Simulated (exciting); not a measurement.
# Electron–core-hole interaction in the O K spectrum of TiZnO3, part 2 of 2

How far do the exchange and direct terms reshape the O K edge of TiZnO3?

exciting sodium; X-ray absorption, core-level Bethe-Salpeter equation, exchange and statically screened direct term, Tamm-Dancoff, all-electron LAPW+lo LDA.

So far. Step 5 (Independent particles): Maxima (height): 0.8 eV (0.64), 3.2 eV (0.83), 4.4 eV (0.74), 9.6 eV (0.61) and 12.6 eV (0.66); 3 lower ones aren't listed. Against the singlet run the r.m.s. difference is 55 %. Moving the earlier curve by +1.8 eV leaves 26 %. The highest maximum lies at 3.2 eV (0.83), against 1.6 eV (1.00). Step 6 (Exchange alone): Maxima (height): 0.9 eV (0.61), 3.2 eV (0.81), 4.5 eV (0.73), 9.6 eV (0.61) and 12.6 eV (0.67); 3 lower ones aren't listed.

### Step 8. Local-field cutoff

Changed against the first singlet run: cutoff of the screened term (bohr⁻¹) from 3 to 4.

input.xml

```
<input>
  <title>TiZnO3</title>
  <structure speciespath="." autormt="false" epslat="1.0e-5">
    <crystal>
      <basevect>4.8463918632 2.7980656469 8.8715529282</basevect>
      <basevect>-4.8463918632 2.7980656469 8.8715529282</basevect>
      <basevect>0.0000000000 -5.5961312937 8.8715529282</basevect>
    </crystal>
    <species speciesfile="Zn.xml" rmt="2.106">
      <atom coord="0.3606760000 0.3606760000 0.3606760000"/>
      <atom coord="0.6393240000 0.6393240000 0.6393240000"/>
    </species>
    <species speciesfile="Ti.xml" rmt="2.004">
      <atom coord="0.1456020000 0.1456020000 0.1456020000"/>
      <atom coord="0.8543980000 0.8543980000 0.8543980000"/>
    </species>
    <species speciesfile="O.xml" rmt="1.453">
      <atom coord="0.7764600000 0.4367720000 0.0505000000"/>
      <atom coord="0.4367720000 0.0505000000 0.7764600000"/>
      <atom coord="0.0505000000 0.7764600000 0.4367720000"/>
      <atom coord="0.5632280000 0.9495000000 0.2235400000"/>
      <atom coord="0.2235400000 0.5632280000 0.9495000000"/>
      <atom coord="0.9495000000 0.2235400000 0.5632280000"/>
    </species>
  </structure>
  <groundstate do="skip" xctype="LDA_PW" ngridk="3 3 3" rgkmax="6.5" gmaxvr="14" nempty="8" swidth="0.001" maxscl="100" epsengy="1e-5"/>
  <xs xstype="BSE" ngridk="3 3 3" ngridq="3 3 3" vkloff="0.097 0.273 0.493" rgkmax="6.5" nempty="51" gqmax="4" lmaxapwwf="5" lmaxemat="2" broad="0.01654" tevout="true">
    <energywindow intv="18.054 19.671" points="439"/>
    <screening screentype="full" nempty="78"/>
    <BSE xas="true" xasspecies="3" xasatom="1" xasedge="K" bsetype="singlet" nstlxas="1 47"/>
    <qpointset>
      <qpoint>0 0 0</qpoint>
    </qpointset>
    <plan>
      <doonly task="xsgeneigvec"/>
      <doonly task="screen"/>
      <doonly task="scrcoulint"/>
    </plan>
  </xs>
</input>
```

The run is started by

```bash
$ OMP_NUM_THREADS=1 mpirun -n 2 exciting
```

Numbers of over 12 decimals in the logs are rounded to 6 here.

What it wrote:

```text
| EXCITING SODIUM started for task xsgeneigvec ( 301)                          =
One-shot GS runs for BSE calculations
One-shot GS runs for k+qmt/2 grids
Info(xsgeneigvec): Generating eigenvectors for Q-point      1
Info(xsgeneigvec): Generation of eigenvectors finished
| EXCITING SODIUM started for task screen ( 430)                               =
Info(screenlauncher): Calculating screening for unshifted q-grid.
Info(screenlauncher): Number of q points:       6
Info(screenlauncher): lowest (partially)  unoccupied state:     49
Info(screenlauncher): highest (partially) occupied state  :     48
Info(screenlauncher): number of occupied states considered:   48
Info(screenlauncher): number of unoccupied states considered:   79
Info(screenlauncher): Starting loop over q-points
Info(screenlauncher): Screening for unshifted q-grid finished
Info(screenlauncher): Screening finished
| EXCITING SODIUM started for task scrcoulint ( 440)                           =
Info(scrcoulintlauncher): Setting up screened Coulomb interaction matrix W.
Info(scrcoulintlauncher): Using momentum transfer vectors from list :   1 to  1
Info(scrcoulintlauncher): Calculating screened Coulomb interaction matrix W
Info(scrcoulintlauncher): Momentum transfer list index: iqmt=  1
Info(scrcoulintlauncher): Momentum transfer: vqmtl=   0.000   0.000   0.000
Info(scrcoulintlauncher): Calculating RR block of W
Info(scrcoulint): Inspecting occupations...
Info(setranges_modxs): Number of non-reduced k-points:       27
Info(setranges_modxs): Number of states considered:      100
Info(setranges_modxs): Number of (partially) occupied states:        2
Info(setranges_modxs): Highest (partially) occupied states:       48
Info(setranges_modxs): Number of (partially) unoccupied states:       52
Info(setranges_modxs): Lowest (partially) unoccupied states:       49
Info(scrcoulint): Selecting transitions...
Info(select_transitions): Inspecting transitions in the  band interval:
  lowest occupied state:   1
  highest occupied state:   2
  lowest unoccupied state:  49
  highest unoccupied state:  95
  Opening gap with a scissor of:      0.000/H      0.000/eV
Info(select_transitions): Number of participating transitions:    2538
Info(scrcoulint): Size of file SCCLI will be about     0.049770 GB
Info(scrcoulint): Using q-grid
Info(scrcoulint): Number of reduced q-points:      6
Info(scrcoulint): Number of non-reduced q-points:     27
```

The job ended after 46 min (2 MPI ranks of Intel Xeon at 2.50GHz (Skylake/Cascade Lake), shared host).

The run was cut off at its time limit.

### Step 9. The levels of theory side by side

```tsv
level	curve passes 0.15 (eV)	highest maximum (eV)	its height
IP	-0.4	3.2	0.83
RPA	-0.4	3.2	0.81
singlet	-2.4	1.6	1.00
```

```tsv
E (eV)	IP	RPA	singlet
-5.0	0.01	0.01	0.03
-4.0	0.02	0.02	0.05
-3.0	0.02	0.02	0.09
-2.0	0.04	0.04	0.28
-1.0	0.08	0.08	0.88
0.0	0.32	0.30	0.60
1.0	0.61	0.60	0.77
2.0	0.35	0.34	0.85
3.0	0.79	0.75	0.63
4.0	0.65	0.64	0.43
5.0	0.47	0.48	0.33
6.0	0.36	0.35	0.57
7.0	0.49	0.49	0.53
8.0	0.55	0.54	0.47
9.0	0.50	0.50	0.51
10.0	0.54	0.55	0.46
11.0	0.45	0.45	0.51
12.0	0.65	0.65	0.45
13.0	0.65	0.66	0.28
14.0	0.44	0.46	0.22
15.0	0.32	0.33	0.18
16.0	0.27	0.28	0.18
17.0	0.23	0.24	0.22
18.0	0.32	0.32	0.20
19.0	0.25	0.26	0.14
20.0	0.20	0.20	0.17
21.0	0.24	0.24	0.19
```

### Step 10. Outcome

| Quantity | Value |
| --- | --- |
| absorber and edge | O K, atom 5 |
| surroundings | 1 Ti at 1.89 Å, 1 Zn at 2.05 Å, 1 Ti at 2.11 Å and 1 Zn at 2.26 Å (4-fold, site symmetry 1) |
| first bright state | -1.29 eV from the Kohn–Sham onset, on this mesh |
| highest maximum | 1.6 eV |
| cost of the BSE run | 1.6 h on 2 MPI ranks of Intel Xeon at 2.50GHz (Skylake/Cascade Lake), shared host; the last task ran on as many threads |

**Reading.** Is a core exciton bound? Yes on this mesh: the first bright state (over 5 % of the brightest) lies at -1.29 eV from the Kohn–Sham onset. Changing the half width (eV) from 0.45 to 1.35 alters the spectrum by 22 % r.m.s. Exchange alone changes the independent-particle spectrum by 3 % r.m.s. A mesh of 27 points doesn't converge binding energies, and fine structure above the first lines is partly noise of the mesh. The kernel cutoff is low for a compact core orbital, so the effect of exchange is a lower bound. The zero comes from the shifted mesh, which comes near the band minimum without meeting it. The Kohn–Sham onset, 503 eV, is no photon energy: the scale needs a rigid shift. Bands and screening come from semilocal DFT, whose small gap overscreens. Vibrations and energy-dependent lifetimes are left out. The structure is a Materials Project entry, computed there, and may be a hypothetical form.

[Banner, clock and machine lines of the logs are left out without a mark of their own.]

[Logs are printed without paths, hosts, clocks, repeated set-up lines and the standing remarks that a program may print on its own settings, such as how far it seeks lower states.]

[Hosts, paths, dates, database ids (printed as entryN), source tags and the programs' standing remarks are cut or masked in the printed files.]
